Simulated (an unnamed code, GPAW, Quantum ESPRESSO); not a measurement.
# Monolayer T-NiO2: surface electronic structure, part 4 of 7

Wanted: the bands by layer, the work function or ionisation potential, and valence spectra of monolayer T-NiO2.

unnamed code, Quantum ESPRESSO 7.5 and GPAW 26.7.0; DFT, LDA+U, plane-wave PAW, default files, scalar-relativistic (the session's first sound run).

So far, gap on the k-mesh (eV): step 2 (the crystal that the slab is cut from) 1.35.

## (5) Quantum ESPRESSO: self-consistent run

This step: DFT, LDA+U, plane waves, ultrasoft GBRV pseudopotentials, scalar-relativistic (Quantum ESPRESSO 7.5).

The main run's cell is run in Quantum ESPRESSO, with other potentials, to see which digits hang on the program.

scf.in

```
&control
  calculation = 'scf'
  prefix = 'pes'
  outdir = './tmp'
  pseudo_dir = './pp'
  tprnfor = .true.
/
&system
  ibrav = 0
  nat = 3
  ntyp = 2
  ecutwfc = 40.0
  ecutrho = 200.0
  occupations = 'smearing'
  nbnd = 24
  smearing = 'fd'
  degauss = 0.00147
  nspin = 2
  starting_magnetization(2) = 0.056
/
&electrons
  conv_thr = 1.8e-08
  mixing_beta = 0.3
  electron_maxstep = 120
  mixing_mode = 'local-TF'
/
ATOMIC_SPECIES
O 15.9990 o_lda_v1.2.uspp.F.UPF
Ni 58.6934 ni_lda_v1.4.uspp.F.UPF
CELL_PARAMETERS angstrom
 2.798781865 0.000000000 0.000000000
 -1.399390933 2.423816195 0.000000000
 0.000000000 0.000000000 16.903088701
ATOMIC_POSITIONS crystal
O 0.666666667 0.333333333 0.553973858
Ni -0.000000000 0.000000000 0.500000000
O 0.333333333 0.666666667 0.446026142
K_POINTS automatic
12 12 1 0 0 0
HUBBARD (ortho-atomic)
U Ni-3d 6.2
```

Launch:

```bash
OMP_NUM_THREADS=1 mpirun -n 4 pw.x -nk 4 -in scf.in > scf.out
```

Log:

```text
Program PWSCF v.7.5 starts

     This program is part of the open-source Quantum ESPRESSO suite
     for quantum simulation of materials; please cite
         "P. Giannozzi et al., J. Phys.:Condens. Matter 21 395502 (2009);
         "P. Giannozzi et al., J. Phys.:Condens. Matter 29 465901 (2017);
         "P. Giannozzi et al., J. Chem. Phys. 152 154105 (2020);
          URL
     in publications or presentations arising from this work. More details at

     Parallel version (MPI & OpenMP), running on       4 processor cores
     Number of MPI processes:                 4
     Threads/MPI process:                     1

     MPI processes distributed on     1 nodes
     50135 MiB available memory on the printing compute node when the environment starts

     Current dimensions of program PWSCF are:
     Max number of different atomic species (ntypx) = 10
     Max number of k-points (npk) =  40000
     Max angular momentum in pseudopotentials (lmaxx) =  4
     Message from routine setup:
     using ibrav=0 with symmetry is DISCOURAGED, use correct ibrav instead

     K-points division:     npool     =       4
     Subspace diagonalization in iterative solution of the eigenvalue problem:
     a serial algorithm will be used

     G-vector sticks info
     --------------------
     sticks:   dense  smooth     PW     G-vecs:    dense   smooth      PW
     Sum         379     313     91                36917    26553    4639

     Using Slab Decomposition

     bravais-lattice index     =            0
     lattice parameter (alat)  =       5.2889  a.u.
     unit-cell volume          =     773.8048 (a.u.)^3
     number of atoms/cell      =            3
     number of atomic types    =            2
     number of electrons       =        30.00
     number of Kohn-Sham states=           24
     kinetic-energy cutoff     =      40.0000  Ry
     charge density cutoff     =     200.0000  Ry
     scf convergence threshold =      1.8E-08
     mixing beta               =       0.3000
     number of iterations used =            8  local-TF  mixing
     Exchange-correlation=  SLA  PZ   NOGX NOGC
                           (   1   1   0   0   0   0   0)
     Hubbard projectors: ortho-atomic
     Hubbard parameters of DFT+U (Dudarev formulation) in eV:
     U(Ni-3d) =  6.2000

     Internal variables: lda_plus_u =T, lda_plus_u_kind = 0

     Internal variables: orbital_resolved =F, hub_pot_fix =F, apply_U = F

     celldm(1)=   5.288931  celldm(2)=   0.000000  celldm(3)=   0.000000
     celldm(4)=   0.000000  celldm(5)=   0.000000  celldm(6)=   0.000000

     crystal axes: (cart. coord. in units of alat)
               a(1) = (   1.000000   0.000000   0.000000 )
               a(2) = (  -0.500000   0.866025   0.000000 )
               a(3) = (   0.000000   0.000000   6.039445 )

     reciprocal axes: (cart. coord. in units 2 pi/alat)
               b(1) = (  1.000000  0.577350 -0.000000 )
               b(2) = (  0.000000  1.154701  0.000000 )
               b(3) = (  0.000000 -0.000000  0.165578 )

     PseudoPot. # 1 for O  read from file:
     ./pp/o_lda_v1.2.uspp.F.UPF
     Pseudo is Ultrasoft + core correction, Zval =  6.0
     Generated by new atomic code, or converted to UPF format
     Using radial grid of  737 points,  5 beta functions with:
                l(1) =   0
                l(2) =   0
                l(3) =   1
                l(4) =   1
                l(5) =   2
     Q(r) pseudized with  8 coefficients,  rinner =    0.900   0.900   0.900
                                                       0.900   0.900

     PseudoPot. # 2 for Ni read from file:
     ./pp/ni_lda_v1.4.uspp.F.UPF
     Pseudo is Ultrasoft + core correction, Zval = 18.0
     Generated by new atomic code, or converted to UPF format
     Using radial grid of  865 points,  6 beta functions with:
                l(1) =   0
                l(2) =   0
                l(3) =   1
                l(4) =   1
                l(5) =   2
                l(6) =   2
     Q(r) pseudized with 10 coefficients,  rinner =    0.980   0.980   0.980
                                                       0.980   0.980

     atomic species   valence    mass     pseudopotential
     O                 6.00    15.99900     O ( 1.00)
     Ni               18.00    58.69340     Ni( 1.00)

     Starting magnetic structure
     atomic species   magnetization
     O               0.000
     Ni              0.056

     12 Sym. Ops., with inversion, found

   Cartesian axes

     site n.     atom                  positions (alat units)
         1        O      tau(   1) = (   0.5000000   0.2886751   3.3456946  )
         2        Ni     tau(   2) = (   0.0000000   0.0000000   3.0197224  )
         3        O      tau(   3) = (  -0.0000000   0.5773503   2.6937503  )

     number of k points=    19  Fermi-Dirac smearing, width (Ry)=  0.0015
                       cart. coord. in units 2pi/alat
        k(    1) = (   0.0000000   0.0000000   0.0000000), wk =   0.0069444
        k(    2) = (   0.0000000   0.0962250   0.0000000), wk =   0.0416667
        k(    3) = (   0.0000000   0.1924501   0.0000000), wk =   0.0416667
        k(    4) = (   0.0000000   0.2886751   0.0000000), wk =   0.0416667
        k(    5) = (   0.0000000   0.3849002   0.0000000), wk =   0.0416667
        k(    6) = (   0.0000000   0.4811252   0.0000000), wk =   0.0416667
        k(    7) = (   0.0000000  -0.5773503   0.0000000), wk =   0.0208333
        k(    8) = (   0.0833333   0.1443376   0.0000000), wk =   0.0416667
        k(    9) = (   0.0833333   0.2405626   0.0000000), wk =   0.0833333
        k(   10) = (   0.0833333   0.3367877   0.0000000), wk =   0.0833333
        k(   11) = (   0.0833333   0.4330127   0.0000000), wk =   0.0833333
        k(   12) = (   0.0833333   0.5292377   0.0000000), wk =   0.0833333
        k(   13) = (   0.1666667   0.2886751   0.0000000), wk =   0.0416667
        k(   14) = (   0.1666667   0.3849002   0.0000000), wk =   0.0833333
        k(   15) = (   0.1666667   0.4811252   0.0000000), wk =   0.0833333
        k(   16) = (   0.1666667   0.5773503   0.0000000), wk =   0.0416667
        k(   17) = (   0.2500000   0.4330127   0.0000000), wk =   0.0416667
        k(   18) = (   0.2500000   0.5292377   0.0000000), wk =   0.0833333
        k(   19) = (   0.3333333   0.5773503   0.0000000), wk =   0.0138889

     Dense  grid:    36917 G-vectors     FFT dimensions: (  24,  24, 144)

     Smooth grid:    26553 G-vectors     FFT dimensions: (  24,  24, 135)

[...]
negative rho (up, down):  9.961E-04 9.915E-04

     total energy              =    -407.39191361 Ry
     estimated scf accuracy    <       0.00000005 Ry

     total magnetization       =    -0.00 Bohr mag/cell
     absolute magnetization    =     0.01 Bohr mag/cell

     iteration # 22     ecut=    40.00 Ry     beta= 0.30
     Davidson diagonalization with overlap
     ethr =  1.60E-10,  avg # of iterations =  1.0

     negative rho (up, down):  9.846E-04 9.804E-04

     total energy              =    -407.39191339 Ry
     estimated scf accuracy    <       0.00000004 Ry

     total magnetization       =     0.00 Bohr mag/cell
     absolute magnetization    =     0.00 Bohr mag/cell

     iteration # 23     ecut=    40.00 Ry     beta= 0.30
     Davidson diagonalization with overlap
     ethr =  1.35E-10,  avg # of iterations =  2.0

     negative rho (up, down):  9.700E-04 9.695E-04

     Magnetic moment per site  (integrated on atomic sphere of radius R)
     atom   1 (R=0.273)  charge=  5.0346  magn=  0.0002
     atom   2 (R=0.273)  charge= 15.0528  magn= -0.0005
     atom   3 (R=0.273)  charge=  5.0346  magn=  0.0002

     End of self-consistent calculation

     =================== HUBBARD OCCUPATIONS ===================
     ------------------------ ATOM    2 ------------------------
     Tr[ns(  2)] (up, down, total) =   4.08774  4.08822  8.17596
     Atomic magnetic moment for atom   2 =  -0.00049
     SPIN  1
     eigenvalues:
[...]
eigenvectors (columns):
[...]
occupation matrix ns (before diag.):
[...]
SPIN  2
     eigenvalues:
[...]
eigenvectors (columns):
[...]
-0.090  0.762 -0.000 -0.494  0.410
       0.075 -0.637 -0.000 -0.590  0.490
      -0.637 -0.075 -0.000  0.490  0.590
     occupation matrix ns (before diag.):
       0.990 -0.000 -0.000 -0.000 -0.000
      -0.000  0.736 -0.000  0.000  0.214
      -0.000 -0.000  0.736  0.214 -0.000
      -0.000  0.000  0.214  0.813  0.000
      -0.000  0.214 -0.000  0.000  0.813

     Number of occupied Hubbard levels =    8.1760

 ------ SPIN UP ------------

          k = 0.0000 0.0000 0.0000 (  3341 PWs)   bands (ev):

  -107.2305 -68.1403 -68.1403 -67.7792 -23.6522 -20.9849 -10.9194 -10.5033
   -10.5033  -8.4397  -8.4397  -5.6142  -5.5682  -5.2720  -5.2720  -1.8089
    -1.8089   3.0742   3.5976   3.8395   5.2740   5.6060   7.0387   7.8923

          k = 0.0000 0.0962 0.0000 (  3311 PWs)   bands (ev):

  -107.2302 -68.1440 -68.1411 -67.7786 -23.5539 -20.9958 -10.8324 -10.5812
   -10.4125  -8.5269  -8.4872  -5.9013  -5.4181  -5.2861  -5.2569  -2.0451
    -1.8535   3.2869   3.7651   4.0473   5.4486   5.8338   7.3253   8.0680

          k = 0.0000 0.1925 0.0000 (  3325 PWs)   bands (ev):

  -107.2292 -68.1542 -68.1436 -67.7772 -23.2739 -21.0300 -10.8064 -10.5464
   -10.1478  -8.7472  -8.6574  -6.4461  -5.3855  -5.3801  -5.0630  -2.5975
    -1.9432   3.8740   4.2571   4.6423   5.9429   6.4823   8.0562   8.5734

          k = 0.0000 0.2887 0.0000 (  3325 PWs)   bands (ev):

  -107.2279 -68.1680 -68.1470 -67.7752 -22.8563 -21.0910 -11.0666 -10.1550
    -9.7315  -9.0146  -8.9536  -6.8728  -5.6716  -5.6663  -4.9028  -3.0145
    -1.9948   4.7722   5.0534   5.5622   6.7205   7.4422   8.9713   9.3148

          k = 0.0000 0.3849 0.0000 (  3291 PWs)   bands (ev):

  -107.2266 -68.1817 -68.1503 -67.7731 -22.3739 -21.1857 -11.4149  -9.6890
    -9.3085  -9.1790  -9.1432  -7.0828  -6.1499  -6.1413  -5.1953  -2.9289
    -1.9812   5.9336   6.1404   6.7678   7.7607   8.5285   9.7888  10.0936

          k = 0.0000 0.4811 0.0000 (  3314 PWs)   bands (ev):

  -107.2257 -68.1919 -68.1528 -67.7717 -21.9193 -21.3305 -11.7739  -9.4365
[...]
k = 0.0000-0.5774 0.0000 (  3308 PWs)   bands (ev):

[...]
k = 0.0833 0.1443 0.0000 (  3321 PWs)   bands (ev):

[...]
k = 0.0833 0.2406 0.0000 (  3336 PWs)   bands (ev):

[...]
k = 0.0833 0.3368 0.0000 (  3305 PWs)   bands (ev):

[...]
k = 0.0833 0.4330 0.0000 (  3293 PWs)   bands (ev):

[...]
k = 0.0833 0.5292 0.0000 (  3314 PWs)   bands (ev):

[...]
k = 0.1667 0.2887 0.0000 (  3307 PWs)   bands (ev):

[...]
k = 0.1667 0.3849 0.0000 (  3292 PWs)   bands (ev):

[...]
k = 0.1667 0.4811 0.0000 (  3303 PWs)   bands (ev):

[...]
k = 0.1667 0.5774 0.0000 (  3288 PWs)   bands (ev):

[...]
k = 0.2500 0.4330 0.0000 (  3289 PWs)   bands (ev):

[...]
------ SPIN DOWN ----------

[...]
k = 0.0000-0.5774 0.0000 (  3308 PWs)   bands (ev):

[...]
k = 0.0833 0.5292 0.0000 (  3314 PWs)   bands (ev):

[...]
k = 0.1667 0.2887 0.0000 (  3307 PWs)   bands (ev):

[...]
k = 0.1667 0.3849 0.0000 (  3292 PWs)   bands (ev):

[...]
k = 0.1667 0.4811 0.0000 (  3303 PWs)   bands (ev):

[...]
k = 0.1667 0.5774 0.0000 (  3288 PWs)   bands (ev):

[...]
k = 0.2500 0.4330 0.0000 (  3289 PWs)   bands (ev):

[...]
-9.2053  -8.9413  -8.0789  -7.9565  -6.9278  -6.3382  -5.3983  -2.6161
    -2.5310   7.7943   7.8188   8.6441   9.5304  10.1741  10.7743  11.4892

          k = 0.2500 0.5292 0.0000 (  3292 PWs)   bands (ev):

  -107.2255 -68.1863 -68.1705 -67.7710 -21.5721 -21.3784 -11.1509 -10.6033
    -9.2566  -8.6863  -8.1779  -7.8585  -7.2173  -6.2500  -5.8480  -2.5961
    -2.5256   9.1308   9.3043  10.2372  10.3898  10.4918  10.9973  11.5313

          k = 0.3333 0.5774 0.0000 (  3285 PWs)   bands (ev):

  -107.2253 -68.1795 -68.1795 -67.7707 -21.4421 -21.4421 -10.8475 -10.8475
    -9.4582  -8.6159  -8.0636  -8.0636  -6.9634  -6.1778  -6.1778  -2.5897
    -2.5897  10.0311  10.2018  10.5239  10.5239  11.4493  11.6736  11.6736

     the Fermi energy is    -3.9716 ev

!    total energy              =    -407.39191369 Ry
     estimated scf accuracy    <       0.00000001 Ry
     smearing contrib. (-TS)   =       0.00000000 Ry
     internal energy E=F+TS    =    -407.39191369 Ry

     The total energy is F=E-TS. E is the sum of the following terms:
     one-electron contribution =   -2051.72545842 Ry
     hartree contribution      =    1026.13756848 Ry
     xc contribution           =     -49.13329595 Ry
     ewald contribution        =     667.09255870 Ry
     Hubbard energy            =       0.23671351 Ry

     total magnetization       =     0.00 Bohr mag/cell
     absolute magnetization    =     0.00 Bohr mag/cell

     convergence has been achieved in  23 iterations

     negative rho (up, down):  9.700E-04 9.695E-04

     Forces acting on atoms (cartesian axes, Ry/au):

     atom    1 type  1   force =     0.00000000    0.00000000    0.00130944
     atom    2 type  2   force =     0.00000000    0.00000000    0.00000000
     atom    3 type  1   force =     0.00000000    0.00000000   -0.00130944

     Total force =     0.001852     Total SCF correction =     0.000037

     XML data file, charge density, pseudopotentials, collected wavefunctions

     Called by init_run:

     Called by electrons:

     Called by c_bands:

     Called by *egterg:

     Called by h_psi:

     General routines

     Parallel routines

     Hubbard U routines

=------------------------------------------------------------------------------=
   JOB DONE.
=------------------------------------------------------------------------------=
```

Numbers from this step:

```
free energy       : -5542.8494 eV
Fermi energy      : -3.972 eV
site moments      : 2.00e-4, -5.00e-4, 2.00e-4 μB
gap on the k-mesh : 1.850 eV
```

## (6) Quantum ESPRESSO: planar potential

pp.x writes the bare plus Hartree potential and average.x takes its planar mean, whose flat part in the vacuum is the vacuum level.

pp.in

```
&inputpp
  prefix = 'pes'
  outdir = './tmp'
  filplot = 'v.dat'
  plot_num = 11
/
```

average.in

```
1
v.dat
1.0
400
3
3.779
```

Launch:

```bash
OMP_NUM_THREADS=1 pp.x -in pp.in > pp.out
OMP_NUM_THREADS=1 average.x < average.in > average.out
```

Log:

```text
[banner, memory and clock lines left out]
Program POST-PROC v.7.5 starts

          URL

     ./tmp/pes.save/

     IMPORTANT: XC functional enforced from input :
     Exchange-correlation= PZ
                           (   1   1   0   0   0   0   0)
     Any further DFT definition will be discarded
     Please, verify this is what you really want

     G-vector sticks info

     Check: negative core charge=   -0.000006

     negative rho (up, down):  9.700E-04 9.695E-04

     Calling punch_plot, plot_num =  11
     Writing data to file  v.dat
     Message from routine chdens:
     namelist plot not found or invalid, exiting

Note: The following floating-point exceptions are signalling: IEEE_DENORMAL
```

This step gave:

| Item | Value |
| --- | --- |
| ionisation potential, upper face | 8.952 eV |
| upper vacuum level less the lowest empty level (Kohn–Sham affinity) | 7.140 eV |
| ionisation potential, lower face | 8.952 eV |
| gap on the path | 1.812 eV |

From the valence-band maximum. Planar mean, electrostatic potential against z:

```csv
z (Å),"planar mean, electrostatic potential (eV)"
0,8.95
1,8.95
2,8.95
3,8.95
4,8.95
5,8.95
6,8.86
7,4.65
8,-10.8
9,-9.50
10,6.05
11,8.88
12,8.95
13,8.95
14,8.95
15,8.95
16,8.95
```

[end of part 4 of 7]

[Logs are printed without paths, hosts, clocks, repeated set-up lines and the standing remarks that a program may print on its own settings, such as how far it seeks lower states.]

[Hosts, paths, dates, database ids (printed as entryN), source tags and the programs' standing remarks are cut or masked in the printed files.]

[Maps of the electrostatic potential energy from the unnamed code leave out the sawtooth potential of an applied field or a dipole correction, so their vacuum need not be flat; work functions include it.]
